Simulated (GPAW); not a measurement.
# GaP: second-harmonic generation and kin

Wanted: χ(2) of GaP below and across the gap.

Main program and level: GPAW 26.7.0; DFT, LDA, plane-wave PAW (GPAW data sets), scalar-relativistic, independent-particle second-harmonic generation.

This is a report of a sequence of runs, with most program output left out.

### Step 1. Starting point

The structure is cubic, space group F-43m (No. 216). The conventional cell has a = 5.451 Å, b = 5.451 Å, c = 5.451 Å, α = 90.00°, β = 90.00°, γ = 90.00°. Nearest to Ga lie 4 P at 2.36 Å. P has 4 Ga at 2.36 Å nearest. Farther neighbours are not listed.

### Step 2. Ground state

First the ground state: is it a metal or has it a gap?

This step: DFT, LDA, plane-wave PAW (GPAW data sets), scalar-relativistic, ground state (GPAW 26.7.0).

gs.py

```python
from ase import Atoms
from ase.dft.bandgap import bandgap
from gpaw import GPAW, PW, FermiDirac

atoms = Atoms(['Ga', 'P'],
              cell=[[0.000000000000, 2.725250000000, 2.725250000000],
                    [2.725250000000, 0.000000000000, 2.725250000000],
                    [2.725250000000, 2.725250000000, 0.000000000000]],
              scaled_positions=[[0.000000000000, 0.000000000000, 0.000000000000],
                                [0.750000000000, 0.750000000000, 0.750000000000]],
              pbc=[True, True, True])
atoms.calc = GPAW(mode=PW(500), xc='LDA', kpts={'size': (7, 7, 7), 'gamma': True},
                  occupations=FermiDirac(0.05), maxiter=150, txt='gs.txt')
print('energy (eV)', atoms.get_potential_energy())
print('Fermi level (eV)', atoms.calc.get_fermi_level())
print('valence electrons', atoms.calc.get_number_of_electrons())
print('gap (eV)', bandgap(atoms.calc, output=None)[0])
print('direct gap (eV)', bandgap(atoms.calc, direct=True, output=None)[0])
atoms.calc.write('gs.gpw')
```

Command:

```sh
OMP_NUM_THREADS=1 python gs.py
```

Run time: 3.6 s. Hardware: 1 thread of Arm Neoverse V1, shared host; peak memory 0.12 GiB.

Read-outs, printed or worked out from the files:

- energy: -10.36 eV
- Fermi energy: 5.424 eV
- gap on the k-mesh: 1.461 eV
- direct gap on the mesh: 1.686 eV
- electrons: 8

There is a gap, 1.46 eV on this mesh (points off the mesh can give less).

### Step 3. Momentum matrix elements

First the matrix elements, on the mesh without point-group folding.

This step: DFT, LDA, plane-wave PAW (GPAW data sets), scalar-relativistic, bands at fixed density, momentum matrix elements (GPAW 26.7.0).

nlo.py

```python
from ase.dft.bandgap import bandgap
from gpaw import GPAW, FermiDirac
from gpaw.nlopt.matrixel import make_nlodata

calc = GPAW('gs.gpw').fixed_density(kpts={'size': (10, 10, 10), 'gamma': False}, nbands=20, convergence={'bands': 14},
                                    occupations=FermiDirac(0.001), symmetry={'point_group': False, 'time_reversal': True}, txt='nlo.txt')
print('gap (eV)', bandgap(calc, output=None)[0])
print('direct gap (eV)', bandgap(calc, direct=True, output=None)[0])
print('top band over the Fermi level (eV)', min(calc.get_eigenvalues(kpt=k)[13] for k in range(len(calc.get_ibz_k_points()))) - calc.get_fermi_level())
calc.write('nlo.gpw', mode='all')
make_nlodata('nlo.gpw', ni=0, nf=14).write('mml.npz')
```

Command:

```sh
OMP_NUM_THREADS=1 python nlo.py
```

The job ended after 89 s (1 thread; peak memory 0.45 GiB).

Read-outs, printed or worked out from the files:

```
direct gap on the mesh : 2.002 eV
```

### Step 4. Second-harmonic generation

χ(2) couples two photons to one and vanishes in a crystal with a centre of inversion.

This step: DFT, LDA, plane-wave PAW (GPAW data sets), scalar-relativistic, independent-particle second-harmonic generation (GPAW 26.7.0).

shg.py

```python
import numpy as np
from gpaw.mpi import world
from gpaw.nlopt.basic import NLOData
from gpaw.nlopt.shg import get_shg

nlodata = NLOData.load('mml.npz', comm=world)
w = np.linspace(0.05, 6, 121)
for pol in ['xyz']:
    x = get_shg(nlodata, freqs=w, eta=0.1, pol=pol, eshift=0, gauge='lg', out_name=f'shg_{pol}.npy')
    np.savetxt(f'shg_{pol}.txt', np.c_[w, x[1].real * 1e12, x[1].imag * 1e12], fmt='%.5g', header='eV, Re and Im chi(2) in pm/V')
```

Command:

```sh
OMP_NUM_THREADS=1 python shg.py
```

It took 8.2 s on 1 thread; peak memory 0.1 GiB.

Numbers from this step:

* largest chi(2) component at low energy: 137.2 pm/V
* largest chi(2) at a resonance: 583.4 pm/V

|χ(2)(−2ω;ω,ω)|, xyz against pump photon energy:

```
pump photon energy (eV)  |χ(2)(−2ω;ω,ω)|, xyz (pm/V)
                    0.2                          140
                    0.4                          152
                    0.6                          176
                    0.8                          224
                    1.0                          288
                    1.2                          415
                    1.4                          505
                    1.6                          578
                    1.8                          520
                    2.0                          345
                    2.2                          578
                    2.4                          462
                    2.6                          462
                    2.8                          443
                    3.0                          238
                    3.2                         64.3
                    3.4                         90.5
                    3.6                         87.1
                    3.8                         73.0
                    4.0                          134
                    4.2                          188
                    4.4                          203
                    4.6                          224
                    4.8                         72.0
                    5.0                         25.1
                    5.2                         9.47
                    5.4                         61.0
                    5.6                         36.6
                    5.8                         12.3
                    6.0                         11.7
```

### Step 5. Shift current

Without inversion, absorption moves charge within the cell, which gives a direct current under uniform light.

This step: DFT, LDA, plane-wave PAW (GPAW data sets), scalar-relativistic, independent-particle shift current (GPAW 26.7.0).

shift.py

```python
import numpy as np
from gpaw.mpi import world
from gpaw.nlopt.basic import NLOData
from gpaw.nlopt.shift import get_shift

nlodata = NLOData.load('mml.npz', comm=world)
w = np.linspace(0.0, 8, 121)
for pol in ['xyz']:
    x = get_shift(nlodata, freqs=w, eta=0.2, pol=pol, eshift=0, Etol=0.01, out_name=f'shift_{pol}.npy')
    np.savetxt(f'shift_{pol}.txt', np.c_[w, x[1].real * 1e6], fmt='%.5g', header='eV, sigma in uA/V^2')
```

Command:

```sh
OMP_NUM_THREADS=1 python shift.py
```

The job ended after 1.2 s (1 thread; peak memory 0.1 GiB).

Read-outs, printed or worked out from the files:

* largest shift conductivity in size: 53.09 uA/V²

The shift-current conductivity, xyz by photon energy:

```
photon energy (eV)  shift-current conductivity, xyz (uA/V²)
               0.0                                        0
               0.2                                    0.140
               0.4                                    0.288
               0.6                                    0.450
               0.8                                    0.639
               1.0                                    0.871
               1.2                                     1.18
               1.4                                     1.62
               1.6                                     2.36
               1.8                                     3.95
               2.0                                     6.62
               2.2                                     7.19
               2.4                                     10.9
               2.6                                     19.8
               2.8                                     25.4
               3.0                                     36.8
               3.2                                     39.9
               3.4                                     31.9
               3.6                                     31.2
               3.8                                     31.1
               4.0                                     40.9
               4.2                                     49.0
               4.4                                     50.6
               4.6                                     36.9
               4.8                                     38.0
               5.0                                     37.3
               5.2                                     25.8
               5.4                                     18.2
               5.6                                     22.9
               5.8                                     24.8
               6.0                                     21.3
               6.2                                     19.2
               6.4                                     17.8
               6.6                                     15.2
               6.8                                     13.1
               7.0                                     13.6
               7.2                                     12.4
               7.4                                     10.8
               7.6                                     9.10
               7.8                                     7.47
               8.0                                     6.77
```

### Step 6. Scissors in SHG of 1 eV

A scissors shift moves all empty bands up rigidly, as a cheap stand-in for the quasiparticle correction.

This step: DFT, LDA, plane-wave PAW (GPAW data sets), scalar-relativistic, independent-particle second-harmonic generation (GPAW 26.7.0).

shg.py

```python
import numpy as np
from gpaw.mpi import world
from gpaw.nlopt.basic import NLOData
from gpaw.nlopt.shg import get_shg

nlodata = NLOData.load('mml.npz', comm=world)
w = np.linspace(0.05, 6, 121)
for pol in ['xyz']:
    x = get_shg(nlodata, freqs=w, eta=0.1, pol=pol, eshift=1, gauge='lg', out_name=f'shg_{pol}.npy')
    np.savetxt(f'shg_{pol}.txt', np.c_[w, x[1].real * 1e12, x[1].imag * 1e12], fmt='%.5g', header='eV, Re and Im chi(2) in pm/V')
```

Command:

```sh
OMP_NUM_THREADS=1 python shg.py
```

It took 8.2 s on 1 thread; peak memory 0.1 GiB.

This step gave:

- largest chi(2) component at low energy: 74.76 pm/V
- largest chi(2) at a resonance: 439.6 pm/V

The |χ(2)(−2ω;ω,ω)|, xyz by pump photon energy:

```
pump photon energy (eV)  |χ(2)(−2ω;ω,ω)|, xyz (pm/V)
                    0.2                         75.7
                    0.4                         79.0
                    0.6                         84.9
                    0.8                         94.6
                    1.0                          110
                    1.2                          137
                    1.4                          190
                    1.6                          227
                    1.8                          395
                    2.0                          394
                    2.2                          386
                    2.4                          433
                    2.6                          348
                    2.8                          388
                    3.0                          355
                    3.2                          381
                    3.4                          324
                    3.6                          175
                    3.8                          132
                    4.0                         97.0
                    4.2                         61.3
                    4.4                         91.8
                    4.6                          101
                    4.8                          140
                    5.0                          195
                    5.2                          125
                    5.4                         89.6
                    5.6                          110
                    5.8                         28.2
                    6.0                         18.8
```

The low-energy χ(2) xyz goes from 137 to 74.8 pm/V, at about the same cost with the bands' step included (this step alone took 8.2 s, against 8.2 s).

### Step 7. Outcome

```json
{"largest chi(2) component at low energy (second-harmonic generation, xyz)": "137 pm/V", "largest shift conductivity in size (shift current)": "53.1 uA/V²", "largest chi(2) component at low energy (scissors in SHG of 1 eV, xyz)": "74.8 pm/V"}
```

**Reading.** χ(2) at low energy, read on the largest component that both runs hold, moves in “scissors in SHG of 1 eV” (-45 %). The largest component at low energy is 137 pm/V; the highest resonance of the components run reaches 583 pm/V on the program's fine grid, a height that hangs on mesh and broadening. Heights and fine structure depend on the k-mesh and the broadening typed. These are independent-particle sums without local fields or excitons; the scissors shift is typed, and χ(2) falls as the gap grows.

[Machine, clock and banner lines and Python warnings are left out of the logs.]

[Logs are printed without paths, hosts, clocks, repeated set-up lines and the standing remarks that a program may print on its own settings, such as how far it seeks lower states.]

[Hosts, paths, dates, database ids (printed as entryN), source tags and the programs' standing remarks are cut or masked in the printed files.]
